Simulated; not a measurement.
# V_P in BP (F-43m), charge +3, part 2 of 2

Aim: the structure, spin and electronic states of V_P in BP (F-43m) with charge +3. The model is a cell of 54 host atoms with 1 P taken out.

Plane-wave PAW DFT, r2SCAN; relaxation and single points of a defect supercell at fixed charge in a uniform background.

So far: Set-up; Geometry, r2SCAN.

### Step 3. Single point on the relaxed structure

Level of this step: plane-wave PAW DFT, r2SCAN; single point of a charged defect supercell on the structure relaxed with r2SCAN; PAW set soft_1.

This run also reports how far each state near the gap is spread, and the spin density at the nuclei.

File qp3_M2.point/input.yaml:

```yaml
crystal:
  checkpoint: "../qp3_M2.relax.run"
  host: checkpoint
total_charge: 3
basis:
  ecutwfc: 500
  xc_grid: 2
hamiltonian:
  xc: r2scan
  pseudopotentials: { kind: paw, paw: { folder: soft_1 } }
kpoints:
  mp_grid: { grid: [2, 2, 2], shift: [0.5, 0.5, 0.5] }
magnetization:
  spin_polarized: true
  initial_magnetization: 2
  spin_locking: { lock_magnetization: hard }
scf:
  occupations: { method: fixed }
  max_iter: 60
output:
  forces: true
  eigenvalues: true
  charged_corrections:
    epsilon: 9.31
    static_epsilon: 9.42
    defect_position: [0.25, 0.583333, 0.583333]
  eigenstates: { localisation: true }
  populations: true
  efg: {}
checkpoint:
  read: "../qp3_M2.relax.run"
  write: "../qp3_M2.point.run"
  compress: false
  write_wavefunctions: false
  write_every: 100000
```

Started as:

```bash
$ dft run input.yaml --threads 4 --pin off --max-ram 7536MiB --backend cpu --events-out ev --progress --plain --runs-dir out
```

Numbers of over 12 decimals in the logs are rounded to 6 here.

Output:

```text
[...]
crystal.checkpoint: the structure is that of <dir>, a `relax` run, at its step 7: its result, under r2scan at a charge of 3 e; 53 atoms read, 0 with a starting moment; crystal.structure_sha256 for this input is
[...]
Crystal: 53 atoms, lattice volume = 658.912 Å³
Basis set: ecut = 500 eV, 16625 PW (Γ), exchange–correlation on 144×144×144 points (8 copies of the dense FFT grid, shifted against one another)
Bands: 158, of which v1, the nominal top of the filled ones, is band 104 counted from 1 (103 counted from 0)
Symmetry: 1 space group operations
[...]
k-points: 4 of 8 (time reversal used)
[...]
Stability of the state it starts from, as read at its close in the collinear treatment: not read, because the mixer in use, unlike msr1, does not test its closes by its own steps (another_mixer); its run was given moments
Starting moments: Σ|m| = 2 μB on 53 of 53 sites; this step starts from the density that it was given
[...]
SCF iter   1: F=—  HF=-24009.875692 eV  |F-HF|=—  |Δ(HF+E_count)|=         —  Δρ=2.69e-7 (↑2.69e-7 ↓2.64e-7)  dr2=2.01e-9  dr2_τ=8.13e-12  dr2_m=3.06e-11  M=2.000 μB ∫|m|=2.148 μB  β_m=1.20  ethr=3.06e-12  ⟨swp⟩=3.8  Hψ=2949  notcnv=0
[...]
SCF iter   2: F=-24009.875692 eV  HF=-24009.875692 eV  |F-HF|=5.06e-10  |Δ(HF+E_count)|=  5.71e-10  Δρ=2.01e-7 (↑2.01e-7 ↓1.96e-7)  dr2=1.21e-9  dr2_τ=3.52e-12  dr2_m=3.64e-12  M=2.000 μB ∫|m|=2.148 μB  ethr=1.00e-12  ⟨swp⟩=2.0  Hψ=1694  notcnv=0
SCF 1 converged in 2 iterations: F = -24009.875692 eV  dr2 = 1.21e-9
[...]
this state was not tested for a lower state beside it, because the mixer in use, unlike msr1, does not test its closes by its own steps (another_mixer; see scf.mixing.algorithm and scf.lower_state_search)
SCF converged after 2 iterations
Magnetization: 2.0000 μB (105.0000 up, 103.0000 down)
Absolute magnetization: 2.1511 μB (∫|ρ↑−ρ↓|, with the PAW one-centre terms)
[...]
Per-site moments (μB) at R_I (Å): [(0.015426, 0.816603), (0.00699509, 0.819537), (0.014816, 0.814227), [... 50 left out ...]
Free energy (F): -24009.875692 eV
[...]
Internal energy: -24009.875692 eV  (E = F + TS)
E sigma→0 (E₀):  -24009.875692 eV
Fermi energy:    7.880113 (↑ 7.905297, ↓ 7.854929) eV
[...]
--- Forces (eV/Å), atoms counted from 1 ---
  atom   1  B      0.00545226     0.00052958    -0.00715643
  atom   2  P     -0.00385099    -0.00161636     0.00784579
  [... 1 atom left out ...]
  atom   4  P     -0.00078238    -0.00215877    -0.00066949
  [... 3 atoms left out ...]
  atom   8  P      0.00192266     0.00104138     0.00941983
  [... 4 atoms left out ...]
  atom  13  P      0.00063398     0.00203140    -0.00112654
  [... 1 atom left out ...]
  atom  15  P      0.00112902    -0.00189883     0.00287950
  atom  16  B      0.00159931    -0.00309261     0.00137914
  [... 11 atoms left out ...]
  atom  28  B     -0.00274662     0.00100910     0.00244995
  [... 3 atoms left out ...]
  atom  32  B     -0.00207044    -0.00181279    -0.00083732
  [... 1 atom left out ...]
  atom  34  B      0.00276959     0.00100802    -0.00497829
  [... 10 atoms left out ...]
  atom  45  P     -0.00550434     0.00062801     0.00017531
  [... 5 atoms left out ...]
  atom  51  P      0.00126164     0.00084481     0.00113898
  [... 2 atoms left out ...]
  max |Σ_I F_I| component: 4.59e-3 eV/Å
--- PAW observables at the nuclei: V_zz in 10²¹ V/m², potentials from the cell's mean, atoms counted from 1 ---
  [... 6 lines on atoms farther from the defect left out ...]
  atom   4  P  V_zz =    +1.045066   η = 0.2608   by run symmetry: allowed
            electrostatic potential = -1493.840653 V   contact ρ = 16084.370697 e/Å³   contact ρ_s (e/Å³): all electrons -0.039933, valence -0.034022
  [... 6 lines on atoms farther from the defect left out ...]
  atom   8  P  V_zz =    +1.207811   η = 0.4015   by run symmetry: allowed
[...]
atom  13  P  V_zz =    +1.340772   η = 0.6464   by run symmetry: allowed
[...]
atom  15  P  V_zz =    +0.987886   η = 0.3140   by run symmetry: allowed
[...]
atom  16  B  V_zz =    +3.187827   η = 0.0244   by run symmetry: allowed
[...]
atom  28  B  V_zz =    +3.191522   η = 0.0227   by run symmetry: allowed
[...]
atom  32  B  V_zz =    +3.200265   η = 0.0161   by run symmetry: allowed
[...]
atom  34  B  V_zz =    +2.916112   η = 0.0186   by run symmetry: allowed
[...]
atom  45  P  V_zz =    +1.004596   η = 0.2103   by run symmetry: allowed
[...]
atom  51  P  V_zz =    +1.248982   η = 0.7861   by run symmetry: allowed
[...]
--- Charged-cell corrections in eV (Makov–Payne, q = +3.000 e, ε = 9.310 of the electrons, 9.420 with the ions) ---
[...]
E_corr1          = +2.310176  (monopole, q²α_M/2εL)
  F Makov-Payne    = n/a  (the rows are of the electrons' constant alone; dft place-levels tells what screens the charge)
[...]
--- Band table (eV; the first three rows and the last of 8) ---
[...]
[... further k-points left out ...]
--- Löwdin populations: 53 sites ---
  site symbol       q [e]    m [muB]
     0      B      3.5575     0.0237
     1      P      4.2923     0.0095
  [... 1 atom left out ...]
     3      P      4.2803    -0.0011
  [... 3 atoms left out ...]
     7      P      4.2800    -0.0020
  [... 4 atoms left out ...]
    12      P      4.2794    -0.0020
  [... 1 atom left out ...]
    14      P      4.2780    -0.0048
    15      B      3.3138     0.2427
  [... 11 atoms left out ...]
    27      B      3.3134     0.2455
  [... 3 atoms left out ...]
    31      B      3.3132     0.2487
  [... 1 atom left out ...]
    33      B      3.3413     0.3155
  [... 10 atoms left out ...]
    44      P      4.2805    -0.0008
  [... 5 atoms left out ...]
    50      P      4.2792    -0.0000
  [... 2 atoms left out ...]
  spilling = 0.008309 (of n_electrons = 208.000000)
```

Wall time 30 s (4 threads of Intel Xeon Platinum 8375C at 2.90GHz (Ice Lake), shared host); peak memory 3 GiB; 1.9 min of CPU time.

States next to the filling edge at the first k-point, on the run's own zero (eigenstates.tsv). The participation number counts the atoms that a state is spread over, of 53; bands count from 0.

```tsv
spin	band	energy (eV)	occupation	participation	largest share on	share
down	97	6.718	1.00	35.8	P39	0.06
down	98	6.851	1.00	44.7	B18	0.03
down	99	7.049	1.00	47.8	B26	0.03
down	100	7.080	1.00	44.9	B9	0.04
down	101	7.093	1.00	47.8	B10	0.04
down	102	7.855	1.00	45.5	B9	0.04
down	103	7.907	0.00	11.5	B28	0.16
down	104	7.919	0.00	45.1	B32	0.04
down	105	9.876	0.00	9.3	B34	0.30
down	106	10.110	0.00	22.1	B16	0.15
down	107	10.115	0.00	22.8	B32	0.16
up	99	6.986	1.00	47.1	B26	0.03
up	100	7.004	1.00	47.2	B10	0.04
up	101	7.030	1.00	45.1	B9	0.04
up	102	7.232	1.00	11.1	B34	0.15
up	103	7.759	1.00	44.5	B9	0.04
up	104	7.786	1.00	44.2	B9	0.04
up	105	9.245	0.00	6.4	B34	0.37
up	106	9.678	0.00	8.9	B28	0.29
up	107	9.679	0.00	8.9	B16	0.27
up	108	10.313	0.00	49.4	B32	0.04
up	109	10.319	0.00	49.6	B16	0.03
```

Under r2SCAN at the first k-point of a 2×2×2 shifted mesh, the highest filled state is spin down, spread over 46 of 53 atoms, and the lowest empty one, 0.05 eV above it, is spin down, spread over 12 of 53 atoms.

Valence electrons by atom (Löwdin), nearest atoms first, with the excess over far atoms of the same element, which can also hold differences between inequivalent host sites (the log counts sites from 0):

```tsv
atom	distance from the centre (Å)	electrons	excess
B34	2.32	3.341	-0.199
B16	2.34	3.314	-0.226
B32	2.34	3.313	-0.227
B28	2.35	3.313	-0.227
P45	3.26	4.280	-0.007
P51	3.26	4.279	-0.008
P8	3.26	4.280	-0.007
P15	3.26	4.278	-0.009
```

The largest moments in the atoms' spheres: B34 0.11, B32 0.09, B28 0.08, B16 0.08, B9 0.02, B10 0.02 μB.

Isotropic hyperfine couplings from the contact spin densities (Fermi contact term with core polarisation, no dipolar part), the largest:

```tsv
atom	isotope	distance from the centre (Å)	contact spin density (e/Å³)	A (MHz)
B34	11B	2.32	0.265	28.1
B32	11B	2.34	0.244	26.0
B28	11B	2.35	0.238	25.3
B16	11B	2.34	0.235	25.0
B22	11B	5.02	0.130	13.8
B52	11B	5.02	0.130	13.8
B30	11B	5.02	0.129	13.7
B40	11B	5.02	0.108	11.5
B18	11B	5.02	0.107	11.4
B48	11B	5.02	0.107	11.4
```

From the caveats of place-levels on the r2SCAN run of this state at a 2×2×2 shifted mesh, each cut to its opening words:

- charge +3 (2 μB): it parts from the run at its places by a charge that spreads by about 1.8 Å along one vector (1.4 Å or more is wide), by its potential at epsilon 9.31, taken [...]
- charge +3 (2 μB): its alignment with the host at atomic sites is doubtful: the mean over the far sites moves by -0.1736 eV from their farther parts to their nearer, more than [...]
- charge +3 (2 μB): its moments are held at its close (magnetization.spin_locking), by a field of 0.154 eV a Bohr magneton, and its energy and levels are of the state that this [...]
- charge +3 (2 μB): filled levels lie above empty ones at the fixed electron count
- charge +3 (2 μB): flagged: stability check not made

### Step 4. Summary of results

| Property | Result |
| --- | --- |
| charge | +3 |
| total moment | 2.00 μB, locked in the input |
| energy over the lowest state of this charge, uncorrected | 0.38 eV |
| energy gained in the first finished relaxation of this state as set up | 2.85 eV, from the randomly displaced start |
| largest displacement from the ideal sites | 0.35 Å |
| atoms nearest to the centre | B 2.32, B 2.34, B 2.34, B 2.35, P 3.26, P 3.26, P 3.26, P 3.26, P 3.26, P 3.26, P 3.26, P 3.27, P 3.27, P 3.27 Å |
| highest filled state at the first k-point | spin down, spread over 46 of 53 atoms |
| lowest empty state at the first k-point | 0.05 eV above it, spin down, spread over 12 of 53 atoms |

At charge +3 the cell relaxes by 2.85 eV from its start (a figure that depends in part on that start) in its first finished relaxation; after the last one (r2SCAN) atoms stand up to 0.35 Å from the ideal sites; at the first k-point the highest filled state is spread over 46 of 53 atoms and the lowest empty one lies 0.05 eV above it. place-levels (r2SCAN) holds charge +3 at 0 μB (lowest) and 2 μB (0.26 eV over the lowest), and puts (+3/+2) at 0.00 eV (with band filling) (no change of the lowest state) above the valence top, with a gap of 1.47 eV. Another run of this charge, with another spin or start, lies 0.38 eV lower under r2SCAN at a 2×2×2 shifted mesh, so this is not the ground state. The energy fell by 2.848 eV from the randomly displaced start; against the sites as typed, B28 ends farthest off, by 0.35 Å, once the mean shift is taken out. Under r2SCAN the spin or a carrier reads as spread out; as far as it is, those hyperfine couplings shrink as the cell grows and aren't those of a centre alone. What this leaves open: r2SCAN makes the gap too small and tends to spread out bound carriers.

[Logs are printed without paths, hosts, clocks, repeated set-up lines and the standing remarks that a program may print on its own settings, such as how far it seeks lower states.]

[Hosts, paths, dates, database ids (printed as entryN), source tags and the programs' standing remarks are cut or masked in the printed files.]

[A defect's name tells the site on which it was built; relaxed atoms can leave that site.]

[For some hosts the program warned that the k-mesh of the response run may be too coarse for force constants and the static dielectric constant; such warnings are not shown here.]
